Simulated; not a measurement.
**G0W0 on several functionals: InP (F-43m)**

One-shot GW is not self-consistent; how far does the start matter for InP (F-43m)?

Main program and level: unnamed code; G0W0 on several functionals, plane waves, PAW.

Report form: the programs' logs are mostly left out.

In doubt: masses and optical values from hybrid runs of this build are listed as unsure (steps 3, 4), which bears on the screening that GW takes from such a start.

## 1. Starting point

The structure is cubic, space group F-43m (No. 216). Conventional cell: a = 5.869 Å, b = 5.869 Å, c = 5.869 Å, α = 90.00°, β = 90.00°, γ = 90.00°. In has 4 P at 2.54 Å nearest. P has 4 In at 2.54 Å nearest. Farther neighbours are not listed.

The cell and positions come from the Crystallography Open Database and are kept as given unless a step says otherwise.

## 2. G0W0 on PBE

G0W0 replaces the xc potential by the self-energy, built once from these orbitals. Only a window of levels is corrected, while the sums run over the empty bands that the input names. This step takes PAW set soft_1 files.

This step: G0W0 on PBE, plane waves, PAW; PAW set soft_1.

The input, input.yaml:

```yaml
crystal:
  lattice:
    - [0.0, 2.93435, 2.93435]
    - [2.93435, 0.0, 2.93435]
    - [2.93435, 2.93435, 0.0]
  atoms:
    - { symbol: In, position: [0.0, 0.0, 0.0] }
    - { symbol: P, position: [0.25, 0.25, 0.25] }
kpoints:
  mp_grid: { grid: [4, 4, 4] }
hamiltonian:
  xc: pbe
  pseudopotentials: { kind: paw, paw: { folder: soft_1 } }
scf:
  occupations: { method: fixed }
gw:
  n_empty_bands: 150
  ecut_chi: 120
  qp_bands: [v2, c2]
  qp_kpoints: band_edges
  screening: { model: contour_deformation }
```

Started as:

```sh
$ dft run input.yaml --threads 3 --pin off --max-ram 92160MiB --backend cuda --events-out ev --progress --plain --runs-dir out --devices 1 --max-vram 13GiB
```

The job ended after 14 s (1 × NVIDIA H100 80GB HBM3 (shared by 6 runs) with 3 threads of AMD EPYC 7R13 (Zen 3), shared host; peak memory 1 GiB; 18 s of CPU time).

This step gave:

```yaml
bands_summed: 159
rpa_eps_infinity_on_this_mesh_eigenvalues: 47.15, 47.15, 47.15
plane_waves_in_the_screening_matrix: 169
q_points_in_the_mesh: 64
g0w0_gap_on_the_mesh: 1.178 eV
k_of_the_valence_top: 0, 0, 0
k_of_the_conduction_bottom: 0, 0, 0
starting_gap_on_the_mesh: 0.6788 eV
z_at_the_valence_top: 0.7331
z_at_the_conduction_bottom: 0.7533
least_direct_g0w0_gap_on_the_computed_points: 1.178 eV
```

The gap on the mesh goes from 0.68 eV to 1.18 eV, a correction of +0.50 eV. Between the two edge states, bare exchange in place of the xc potential would open the gap by 5.92 eV, and correlation takes back 5.42 eV.

## 3. G0W0 on HSE06

One-shot GW remembers its start. Another functional's orbitals and levels show by how much.

This step: G0W0 on HSE06, plane waves, PAW; PAW set soft_1.

Edit input.yaml of step 2 so:

```diff
@@ -11,3 +11,3 @@
 hamiltonian:
-  xc: pbe
+  xc: hse06
   pseudopotentials: { kind: paw, paw: { folder: soft_1 } }
```

It took 16 s on 1 × NVIDIA H100 80GB HBM3 (shared by 6 runs) with 3 threads; peak memory 1.1 GiB.

Numbers from this step:

```
bands summed                                 : 159
RPA ε∞ on this mesh (eigenvalues)            : 13.67, 13.67, 13.67
plane waves in the screening matrix          : 169
q-points in the mesh                         : 64
G0W0 gap on the mesh                         : 1.604 eV
k of the valence top                         : 0, 0, 0
k of the conduction bottom                   : 0, 0, 0
starting gap on the mesh                     : 1.509 eV
Z at the valence top                         : 0.7716
Z at the conduction bottom                   : 0.7896
least direct G0W0 gap on the computed points : 1.604 eV
```

Against the run with 4×4×4 mesh, 150 empty bands, screening to 120 eV, PAW set soft_1 files on PBE, the gap moves by +0.43 eV, while the start moved by +0.83 eV.

## 4. G0W0 on PBE0

This step: G0W0 on PBE0, plane waves, PAW; PAW set soft_1.

Edit input.yaml of step 3 so:

```diff
@@ -11,3 +11,3 @@
 hamiltonian:
-  xc: hse06
+  xc: pbe0
   pseudopotentials: { kind: paw, paw: { folder: soft_1 } }
```

Wall time 26 s (1 × NVIDIA H100 80GB HBM3 (shared by 6 runs) with 3 threads); peak memory 1.1 GiB.

This step gave:

```
bands summed                                 : 159
RPA ε∞ on this mesh (eigenvalues)            : 10.43, 10.43, 10.43
plane waves in the screening matrix          : 169
G0W0 gap on the mesh                         : 1.787 eV
k of the valence top                         : 0, 0, 0
k of the conduction bottom                   : 0, 0, 0
starting gap on the mesh                     : 2.173 eV
least direct G0W0 gap on the computed points : 1.787 eV
```

Against the run with 4×4×4 mesh, 150 empty bands, screening to 120 eV, PAW set soft_1 files on HSE06, the gap moves by +0.18 eV, while the start moved by +0.66 eV.

## 5. Side by side

All on the 4×4×4 mesh with 150 empty bands and screening to 120 eV. Times are wall times on 1 × NVIDIA H100 80GB HBM3 (shared by 6 runs) with 3 threads of AMD EPYC 7R13 (Zen 3), shared host, good to a factor of about two.

| start | starting gap (eV) | shift (eV) | G0W0 gap (eV) | RPA ε∞ (harmonic mean) | Z (valence, conduction) | time |
| --- | --- | --- | --- | --- | --- | --- |
| PBE | 0.68 | +0.50 | 1.18 | 47.15 | 0.73, 0.75 | 14 s |
| HSE06 | 1.51 | +0.10 | 1.60 | 13.67 | 0.77, 0.79 | 16 s |
| PBE0 | 2.17 | −0.39 | 1.79 | 10.43 | 0.79, 0.81 | 26 s |

How the two edges are built up, in eV (the quasiparticle level is the starting level plus Σx plus Σc less Vxc):

| run | edge | start | Σx | Σc | Vxc | Z | QP |
| --- | --- | --- | --- | --- | --- | --- | --- |
| PBE | valence top | 7.02 | -16.90 | 1.42 | -15.07 | 0.73 | 6.61 |
| PBE | conduction bottom | 7.70 | -9.98 | -4.00 | -14.07 | 0.75 | 7.79 |
| HSE06 | valence top | 6.58 | -16.88 | 1.32 | -15.39 | 0.77 | 6.41 |
| HSE06 | conduction bottom | 8.09 | -9.51 | -3.92 | -13.35 | 0.79 | 8.01 |
| PBE0 | valence top | 6.23 | -16.89 | 1.24 | -15.74 | 0.79 | 6.32 |
| PBE0 | conduction bottom | 8.40 | -9.48 | -3.84 | -13.03 | 0.81 | 8.11 |

For a hybrid start, Vxc holds its share of exact exchange.

## 6. What came out

```
G0W0@PBE     : 1.18 eV (start 0.68 eV)
G0W0@HSE06   : 1.60 eV (start 1.51 eV)
G0W0@PBE0    : 1.79 eV (start 2.17 eV)
known limits : not at the basis limit; mesh may overstate the screening; no spin-orbit coupling; coarse k mesh
```

What this shows: The starting gaps span 1.49 eV and the G0W0 gaps 0.61 eV. Between PBE and PBE0, 0.61 eV of the 1.49 eV survives, 41 %. PBE0 screens less than PBE (ε∞ 10.43 against 47.15). Of the 0.61 eV by which its G0W0 gap is higher, the correlation part gives +0.34 eV, and exchange with the one-particle terms, which follow the orbitals, +0.27 eV. On PBE0 the correction is negative: that start lies above its own G0W0 value. The smallest correction, +0.10 eV, is on HSE06, the start nearest to reproducing itself. Bands and cutoff are finite, so the gap is not at the basis limit. The miss can reach some tenths of an eV and take either sign; the mesh is an error of its own. The 4×4×4 mesh is coarse for this cell (its supercell is 17 Å along the shortest edge). The RPA ε∞ on it, from the PBE start, is 47.15; such meshes misread the long-range screening, most where the gap is narrow. The program warns that the mesh is coarse for exact exchange, which bears on the hybrid start's gap. For the PBE start: The RPA ε∞ on this mesh reaches over 25; with a narrow direct gap a coarse mesh can overstate it, and the correction is then too small. The many-body steps are scalar-relativistic: spin-orbit coupling is not in them.

[Paths, hosts, dates, memory and timing lines, banners, echoed tables and standing remarks are left out of the program output.]

[Logs are printed without paths, hosts, clocks, repeated set-up lines and the standing remarks that a program may print on its own settings, such as how far it seeks lower states.]

[Runs of the session that timed out or met a known fault of the program may be left out.]

[Cells called generated may have been cut or substituted from an entry of the Crystallography Open Database or the Materials Project.]

[Hosts, paths, dates, database ids (printed as entryN), source tags and the programs' standing remarks are cut or masked in the printed files.]
